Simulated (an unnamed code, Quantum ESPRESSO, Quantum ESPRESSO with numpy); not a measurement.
# Quantum ESPRESSO and the unnamed code on the carriers of SrCl2, part 3 of 4

How far can the band-edge numbers of SrCl2 be trusted? Compute them twice, with different programs.

Quantum ESPRESSO 7.5 and the unnamed code; DFT LDA, scalar-relativistic, plane waves, GBRV ultrasoft pseudopotentials (the session's first sound run).

So far. Step 2 (Ground state, Quantum ESPRESSO): At this level the gap is 5.10 eV on the k-mesh of the self-consistent run, which can miss the band edges. Step 4 (Effective masses, Quantum ESPRESSO): The refined gap is 5.101 eV, within a few meV of the value on the ground-state mesh.

## (5) Transport from the interpolated bands, Quantum ESPRESSO

Boltzmann transport with one relaxation time: doping only moves the chemical potential, and τ drops out of the Seebeck and Hall coefficients.

This step: DFT LDA, scalar-relativistic, plane waves, GBRV ultrasoft pseudopotentials (Quantum ESPRESSO with numpy post-processing).

Numbers from this step:

```yaml
hole_density_of_states_mass_at_300_k: 3.53 m_e, all valleys
electron_density_of_states_mass_at_300_k: 1.46 m_e, all valleys; rough where light
gap_used: 5.101 eV
```

Mean of the diagonal. Seebeck coefficient against n-type doping:

```
n-type doping (cm^-3)  300 K (μV/K)  600 K (μV/K)  900 K (μV/K)
               1.0e17          -742          -838          -894
               1.0e18          -544          -640          -695
               3.0e18          -450          -546          -601
               1.0e19          -348          -442          -497
               3.0e19          -257          -349          -403
               1.0e20          -165          -250          -302
               3.0e20         -98.4          -167          -213
               1.0e21         -48.4         -91.9          -127
```

Mean of the diagonal. Table of Seebeck coefficient by p-type doping:

```
p-type doping (cm^-3)  300 K (μV/K)  600 K (μV/K)  900 K (μV/K)
               1.0e17           865           950          1009
               1.0e18           667           752           811
               3.0e18           572           657           716
               1.0e19           469           554           612
               3.0e19           375           459           518
               1.0e20           274           356           415
               3.0e20           186           264           322
               1.0e21           103           169           226
```

Settings: bands on 14×14×14 points, 692 star functions (5 a point), sums on 90×90×90; no shift of the gap.

## (6) Deformation potentials, Quantum ESPRESSO

Levels of different cells share no zero. Differences between bands need none; single edges are taken against the potential at the nuclei and a deep semicore band.

This step gave:

| Item | Value |
| --- | --- |
| bulk modulus | 44.3 GPa |
| conduction volume potential | 3.721 eV, from the deepest semicore band |
| valence volume potential | 2.832 eV, from the deepest semicore band |
| C11 | 82 GPa |
| C12 | 25.3 GPa |
| C44 | 11.6 GPa |
| Ξu of the X valleys | -0.168 eV, Herring-Vogt Xi_u of that conduction valley |
| effective acoustic potentials | 3.72 eV, electrons, as the scattering model takes them: the volume part, with a shear part where a uniaxial potential or b and d were obtained; below cubic symmetry the r.m.s. over the strain directions that were run, each counted once |
| volume deformation potential of the gap | 0.889 eV, dE_gap/dlnV |
| pressure coefficient of the gap | -20.1 meV/GPa |

Central differences at +-0.01; hydro per unit volume strain; trig: xy = yz = xz; mean over a degenerate set; potential at the nuclei: smooth potential under a Gaussian of 0.2 Å, mean over atoms; neither reference gives absolute potentials. Deformation, by row:

```
strain        band  point  kx (Å⁻¹)  ky (Å⁻¹)  kz (Å⁻¹)  dE/d(strain), from the electrostatic potential at the nuclei (eV)  the same from the deepest semicore band (eV)  lowest branch less the mean (eV)  highest branch less the mean (eV)
 hydro  conduction      X    -0.924         0         0                                                              1.338                                         3.721                                 -                                  -
 hydro  conduction      Γ         0         0         0                                                              -3.44                                        -1.057                                 -                                  -
 hydro     valence      X    -0.924         0         0                                                              0.448                                         2.832                                 -                                  -
    zz  conduction      X    -0.924         0         0                                                              1.396                                         3.783                                 -                                  -
    zz  conduction      X         0         0    -0.924                                                              1.228                                         3.615                                 -                                  -
    zz  conduction      Γ         0         0         0                                                             -3.415                                        -1.028                                 -                                  -
    zz     valence      X    -0.924         0         0                                                              2.674                                         5.061                                 -                                  -
    zz     valence      X         0         0    -0.924                                                             -4.001                                        -1.614                                 -                                  -
  trig  conduction      X    -0.924         0         0                                                             -0.054                                        -0.066                                 -                                  -
  trig  conduction      Γ         0         0         0                                                              0.009                                        -0.004                                 -                                  -
  trig     valence      X    -0.924         0         0                                                             -0.013                                        -0.025                                 -                                  -
```

One per cent more volume, by uniform scaling, moves the gap of 5.10 eV by +9 meV.

## (7) Zone-centre phonons and dielectric response, Quantum ESPRESSO

Polar scattering is set by the two dielectric constants and the longitudinal optical modes, which linear response at the zone centre gives.

This step: DFT LDA, scalar-relativistic, plane waves, GBRV ultrasoft pseudopotentials (Quantum ESPRESSO 7.5).

ph.in reads:

```
phonons
 &inputph
    prefix='x',
    outdir='./tmp',
    fildyn='g.dyn',
    tr2_ph=1.0d-16,
    epsil=.true.,
 /
0.000000000 0.000000000 0.000000000
```

scf.in reads:

```
 &control
    calculation='scf',
    prefix='x',
    outdir='./tmp',
    pseudo_dir='./pseudo',
    tprnfor=.true.,
    tstress=.true.,
 /
 &system
    ibrav=0,
    nat=3,
    ntyp=2,
    ecutwfc=40.0,
    ecutrho=240.0,
    occupations='fixed',
    nbnd=14,
 /
 &electrons
    conv_thr=1.0d-12,
    mixing_beta=0.7,
    electron_maxstep=100,
 /
ATOMIC_SPECIES
 Sr     87.6200  Sr.upf
 Cl     35.4500  Cl.upf
CELL_PARAMETERS angstrom
     0.000000000    3.399473375    3.399473375
     3.399473375    0.000000000    3.399473375
     3.399473375    3.399473375    0.000000000
ATOMIC_POSITIONS crystal
 Sr     0.000000000   0.000000000   0.000000000
 Cl     0.250000000   0.250000000   0.250000000
 Cl     0.750000000   0.750000000   0.750000000
K_POINTS automatic
 6 6 6 0 0 0
```

On the command line:

```
$ OMP_NUM_THREADS=1 mpirun -n 4 ph.x -nk 4 -in ph.in > ph.out
```

Log:

```text
[banner, memory and clock lines left out]
Program PHONON v.7.5

     ./tmp/x.save/

     IMPORTANT: XC functional enforced from input :
     Exchange-correlation= PZ
                           (   1   1   0   0   0   0   0)
     Any further DFT definition will be discarded
     Please, verify this is what you really want

     G-vector sticks info

     Check: negative core charge=   -0.000003

     negative rho (up, down):  9.375E-02 0.000E+00
     Reading collected, re-writing distributed wavefunctions in ./tmp/

     Number and degeneracy of irreps per q-point
       N         xq(1)         xq(2)         xq(3)   N irreps
       1   0.000000000   0.000000000   0.000000000       3
        3   3   3

     Calculation of q =    0.0000000   0.0000000   0.0000000

     phonons

     bravais-lattice index     =            0
     lattice parameter (alat)  =       9.0850  a.u.
     unit-cell volume          =     530.2266 (a.u.)^3
     number of atoms/cell      =            3
     number of atomic types    =            2
     kinetic-energy cut-off    =      40.0000  Ry
     charge density cut-off    =     240.0000  Ry
     convergence threshold     =      1.0E-16
     beta                      =       0.7000
     number of iterations used =            4
     Exchange-correlation= PZ
                           (   1   1   0   0   0   0   0)

     celldm(1)=    9.08501  celldm(2)=    0.00000  celldm(3)=    0.00000
     celldm(4)=    0.00000  celldm(5)=    0.00000  celldm(6)=    0.00000

     crystal axes: (cart. coord. in units of alat)
               a(1) = (  0.0000  0.7071  0.7071 )
               a(2) = (  0.7071  0.0000  0.7071 )
               a(3) = (  0.7071  0.7071  0.0000 )

     reciprocal axes: (cart. coord. in units 2 pi/alat)
               b(1) = ( -0.7071  0.7071  0.7071 )
               b(2) = (  0.7071 -0.7071  0.7071 )
               b(3) = (  0.7071  0.7071 -0.7071 )

     Atoms inside the unit cell:

     Cartesian axes

     site n.  atom      mass           positions (alat units)
        1  Sr     87.6200   tau(    1) = (    0.00000    0.00000    0.00000  )
        2  Cl     35.4500   tau(    2) = (    0.35355    0.35355    0.35355  )
        3  Cl     35.4500   tau(    3) = (    1.06066    1.06066    1.06066  )

     Computing dynamical matrix for
                    q = (   0.0000000   0.0000000   0.0000000 )

     49 Sym.Ops. (with q -> -q+G )

     G cutoff =  501.7675  (  33319 G-vectors)     FFT grid: ( 45, 45, 45)
     G cutoff =  334.5117  (  18149 G-vectors)  smooth grid: ( 40, 40, 40)
     number of k points=    16
                       cart. coord. in units 2pi/alat
        k(    1) = (   0.0000000   0.0000000   0.0000000), wk =   0.0092593
        k(    2) = (   0.1178511   0.1178511  -0.1178511), wk =   0.0740741
        k(    3) = (   0.2357023   0.2357023  -0.2357023), wk =   0.0740741
        k(    4) = (  -0.3535534  -0.3535534   0.3535534), wk =   0.0370370
        k(    5) = (   0.2357023   0.0000000  -0.0000000), wk =   0.0555556
        k(    6) = (   0.3535534   0.1178511  -0.1178511), wk =   0.2222222
        k(    7) = (  -0.2357023  -0.4714045   0.4714045), wk =   0.2222222
        k(    8) = (  -0.1178511  -0.3535534   0.3535534), wk =   0.2222222
        k(    9) = (   0.0000000  -0.2357023   0.2357023), wk =   0.1111111
        k(   10) = (   0.4714045   0.0000000  -0.0000000), wk =   0.0555556
        k(   11) = (  -0.1178511  -0.5892557   0.5892557), wk =   0.2222222
        k(   12) = (  -0.0000000  -0.4714045   0.4714045), wk =   0.1111111
        k(   13) = (  -0.7071068   0.0000000   0.0000000), wk =   0.0277778
        k(   14) = (  -0.2357023  -0.4714045   0.7071068), wk =   0.2222222
        k(   15) = (  -0.1178511  -0.3535534   0.5892557), wk =   0.2222222
        k(   16) = (  -0.7071068   0.2357023   0.0000000), wk =   0.1111111

     PseudoPot. # 1 for Sr read from file:
     ./pseudo/Sr.upf
     Pseudo is Ultrasoft + core correction, Zval = 10.0
     Using radial grid of  883 points,  6 beta functions with:
                l(1) =   0
                l(2) =   0
                l(3) =   1
                l(4) =   1
                l(5) =   2
                l(6) =   2
     Q(r) pseudized with  6 coefficients,  rinner =    1.400   1.400   1.400
                                                       1.400   1.400

     PseudoPot. # 2 for Cl read from file:
     ./pseudo/Cl.upf
     Pseudo is Ultrasoft + core correction, Zval =  7.0
     Using radial grid of  909 points,  6 beta functions with:
                l(1) =   0
                l(2) =   0
                l(3) =   1
                l(4) =   1
                l(5) =   2
                l(6) =   2
     Q(r) pseudized with  8 coefficients,  rinner =    1.300   1.300   1.300
                                                       1.300   1.300

     Mode symmetry, O_h (m-3m)  point group:

     Electric field:
     Dielectric constant
     Born effective charges as d Force / d E

     Atomic displacements:
     There are    3 irreducible representations

     Representation     1      3 modes -  To be done

     Representation     2      3 modes -  To be done

     Representation     3      3 modes -  To be done

     Alpha used in Ewald sum =   2.3000

     negative rho (up, down):  9.375E-02 0.000E+00

     Electric Fields Calculation

      thresh= 1.000E-02 alpha_mix =  0.700 |ddv_scf|^2 =  1.108E-07

      thresh= 3.329E-05 alpha_mix =  0.700 |ddv_scf|^2 =  1.077E-08

      thresh= 1.038E-05 alpha_mix =  0.700 |ddv_scf|^2 =  1.405E-10

      thresh= 1.185E-06 alpha_mix =  0.700 |ddv_scf|^2 =  7.938E-12

      thresh= 2.817E-07 alpha_mix =  0.700 |ddv_scf|^2 =  1.713E-13

      thresh= 4.138E-08 alpha_mix =  0.700 |ddv_scf|^2 =  1.373E-16

      thresh= 1.172E-09 alpha_mix =  0.700 |ddv_scf|^2 =  6.153E-18

     End of electric fields calculation

          Dielectric constant in cartesian axis

          (       3.133421071       0.000000000       0.000000000 )
          (       0.000000000       3.133421071       0.000000000 )
          (       0.000000000       0.000000000       3.133421071 )

          Effective charges (d Force / dE) in cartesian axis without acoustic sum rule applied (asr)

           atom    1  Sr    Mean Z*:        2.48723
      Ex  (        2.48723       -0.00000        0.00000 )
      Ey  (       -0.00000        2.48723       -0.00000 )
      Ez  (        0.00000       -0.00000        2.48723 )
           atom    2  Cl    Mean Z*:       -1.24492
      Ex  (       -1.24492       -0.00000       -0.00000 )
      Ey  (       -0.00000       -1.24492       -0.00000 )
      Ez  (       -0.00000       -0.00000       -1.24492 )
           atom    3  Cl    Mean Z*:       -1.24492
      Ex  (       -1.24492       -0.00000       -0.00000 )
      Ey  (       -0.00000       -1.24492       -0.00000 )
      Ez  (       -0.00000       -0.00000       -1.24492 )

          Effective charges Sum: Mean:       -0.00260
             -0.00260       -0.00000       -0.00000
             -0.00000       -0.00260       -0.00000
             -0.00000       -0.00000       -0.00260

          Effective charges (d Force / dE) in cartesian axis with asr applied:
           atom    1  Sr    Mean Z*:        2.48810
      E*x (        2.48810        0.00000        0.00000 )
      E*y (        0.00000        2.48810        0.00000 )
      E*z (        0.00000        0.00000        2.48810 )
           atom    2  Cl    Mean Z*:       -1.24405
      E*x (       -1.24405        0.00000       -0.00000 )
      E*y (       -0.00000       -1.24405        0.00000 )
      E*z (       -0.00000       -0.00000       -1.24405 )
           atom    3  Cl    Mean Z*:       -1.24405
      E*x (       -1.24405       -0.00000       -0.00000 )
      E*y (       -0.00000       -1.24405       -0.00000 )
      E*z (       -0.00000       -0.00000       -1.24405 )

     Representation #   1 modes #   1   2   3

     Self-consistent Calculation

      thresh= 1.000E-02 alpha_mix =  0.700 |ddv_scf|^2 =  3.567E-07

      thresh= 5.973E-05 alpha_mix =  0.700 |ddv_scf|^2 =  8.854E-08

      thresh= 2.976E-05 alpha_mix =  0.700 |ddv_scf|^2 =  1.880E-10

      thresh= 1.371E-06 alpha_mix =  0.700 |ddv_scf|^2 =  3.237E-12

      thresh= 1.799E-07 alpha_mix =  0.700 |ddv_scf|^2 =  1.258E-14

      thresh= 1.122E-08 alpha_mix =  0.700 |ddv_scf|^2 =  2.173E-17

     End of self-consistent calculation

     Convergence has been achieved

     Representation #   2 modes #   4   5   6

     Self-consistent Calculation

      thresh= 1.000E-02 alpha_mix =  0.700 |ddv_scf|^2 =  1.315E-07

      thresh= 3.626E-05 alpha_mix =  0.700 |ddv_scf|^2 =  1.782E-08

      thresh= 1.335E-05 alpha_mix =  0.700 |ddv_scf|^2 =  1.599E-10

[...]
thresh= 1.319E-09 alpha_mix =  0.700 |ddv_scf|^2 =  6.066E-18

     End of self-consistent calculation

     Convergence has been achieved

     Representation #   3 modes #   7   8   9

     Self-consistent Calculation

      thresh= 1.000E-02 alpha_mix =  0.700 |ddv_scf|^2 =  3.502E-07

      thresh= 5.917E-05 alpha_mix =  0.700 |ddv_scf|^2 =  3.822E-08

      thresh= 1.955E-05 alpha_mix =  0.700 |ddv_scf|^2 =  3.278E-10

      thresh= 1.811E-06 alpha_mix =  0.700 |ddv_scf|^2 =  1.426E-11

      thresh= 3.776E-07 alpha_mix =  0.700 |ddv_scf|^2 =  3.637E-13

      thresh= 6.031E-08 alpha_mix =  0.700 |ddv_scf|^2 =  8.767E-16

      thresh= 2.961E-09 alpha_mix =  0.700 |ddv_scf|^2 =  1.308E-17

     End of self-consistent calculation

     Convergence has been achieved

     Number of q in the star =    1
     List of q in the star:
          1   0.000000000   0.000000000   0.000000000

          Dielectric constant in cartesian axis

          (       3.133421071       0.000000000       0.000000000 )
          (       0.000000000       3.133421071       0.000000000 )
          (       0.000000000       0.000000000       3.133421071 )

          Effective charges (d Force / dE) in cartesian axis without acoustic sum rule applied (asr)

           atom    1  Sr    Mean Z*:        2.48723
      Ex  (        2.48723       -0.00000        0.00000 )
      Ey  (       -0.00000        2.48723       -0.00000 )
      Ez  (        0.00000       -0.00000        2.48723 )
           atom    2  Cl    Mean Z*:       -1.24492
      Ex  (       -1.24492       -0.00000       -0.00000 )
      Ey  (       -0.00000       -1.24492       -0.00000 )
      Ez  (       -0.00000       -0.00000       -1.24492 )
           atom    3  Cl    Mean Z*:       -1.24492
      Ex  (       -1.24492       -0.00000       -0.00000 )
      Ey  (       -0.00000       -1.24492       -0.00000 )
      Ez  (       -0.00000       -0.00000       -1.24492 )

          Effective charges Sum: Mean:       -0.00260
             -0.00260       -0.00000       -0.00000
             -0.00000       -0.00260       -0.00000
             -0.00000       -0.00000       -0.00260

          Effective charges (d Force / dE) in cartesian axis with asr applied:
           atom    1  Sr    Mean Z*:        2.48810
      E*x (        2.48810        0.00000        0.00000 )
      E*y (        0.00000        2.48810        0.00000 )
      E*z (        0.00000        0.00000        2.48810 )
           atom    2  Cl    Mean Z*:       -1.24405
      E*x (       -1.24405        0.00000       -0.00000 )
      E*y (       -0.00000       -1.24405        0.00000 )
      E*z (       -0.00000       -0.00000       -1.24405 )
           atom    3  Cl    Mean Z*:       -1.24405
      E*x (       -1.24405       -0.00000       -0.00000 )
      E*y (       -0.00000       -1.24405       -0.00000 )
      E*z (       -0.00000       -0.00000       -1.24405 )

     Diagonalizing the dynamical matrix

     q = (    0.000000000   0.000000000   0.000000000 )

 **************************************************************************
     freq (    1) =      -0.148483 [THz] =      -4.952844 [cm-1]
     freq (    2) =      -0.148483 [THz] =      -4.952844 [cm-1]
     freq (    3) =      -0.148483 [THz] =      -4.952844 [cm-1]
     freq (    4) =       4.658768 [THz] =     155.399771 [cm-1]
     freq (    5) =       4.658768 [THz] =     155.399771 [cm-1]
     freq (    6) =       4.658768 [THz] =     155.399771 [cm-1]
     freq (    7) =       5.742108 [THz] =     191.536120 [cm-1]
     freq (    8) =       5.742108 [THz] =     191.536120 [cm-1]
     freq (    9) =       5.742108 [THz] =     191.536120 [cm-1]
 **************************************************************************

     Mode symmetry, O_h (m-3m)  point group:

     freq (   1-   3) =         -5.0  [cm-1]   --> T_1u G_15  G_4- I
     freq (   4-   6) =        155.4  [cm-1]   --> T_1u G_15  G_4- I
     freq (   7-   9) =        191.5  [cm-1]   --> T_2g G_25' G_5+ R
```

ε∞:

```
3.13 0.00 0.00
0.00 3.13 0.00
0.00 0.00 3.13
```

Born charge (rows field, columns displacement), before the sum rule (e), principal values of the symmetric part by kind of site:

```
atom  atoms with these values    low  middle   high   mean
 Sr1                        1   2.49    2.49   2.49   2.49
 Cl2                        2  -1.24   -1.24  -1.24  -1.24
```

In full for Sr1:

```
2.49 0.00 0.00
0.00 2.49 0.00
0.00 0.00 2.49
```

Normalised displacements of the dynamical-matrix file; no sum rule. The modes at Γ (shares of kinetic energy by element, %):

```
mode  frequency (cm⁻¹)           symmetry  Sr %  Cl %
   1              -5.0   T_1u G_15 G_4- I    55    45
   2              -5.0   T_1u G_15 G_4- I    55    45
   3              -5.0   T_1u G_15 G_4- I    55    45
   4             155.4   T_1u G_15 G_4- I    45    55
   5             155.4   T_1u G_15 G_4- I    45    55
   6             155.4   T_1u G_15 G_4- I    45    55
   7             191.5  T_2g G_25' G_5+ R     0   100
   8             191.5  T_2g G_25' G_5+ R     0   100
   9             191.5  T_2g G_25' G_5+ R     0   100
```

Displacements in mode 4 (155.4 cm⁻¹), the largest set to 1:
```
Sr1  0.81 -0.29 -0.68
Cl2 -1.00  0.36  0.84
Cl3 -1.00  0.36  0.84
```

Displacements in mode 9 (191.5 cm⁻¹), the largest set to 1:
```
Sr1  0.00  0.00  0.00
Cl2 -0.54  0.22 -1.00
Cl3  0.54 -0.22  1.00
```

The ε∞ is isotropic, 3.13. Mean Born charge (rows field, columns displacement), before the sum rule: Sr1 2.49, Cl2 -1.24 e.

(Part 3 of 4 ends here.)

[Launcher and loader lines and one remark on files are left out of these logs.]

[Logs are printed without paths, hosts, clocks, repeated set-up lines and the standing remarks that a program may print on its own settings, such as how far it seeks lower states.]

[Hosts, paths, dates, database ids (printed as entryN), source tags and the programs' standing remarks are cut or masked in the printed files.]
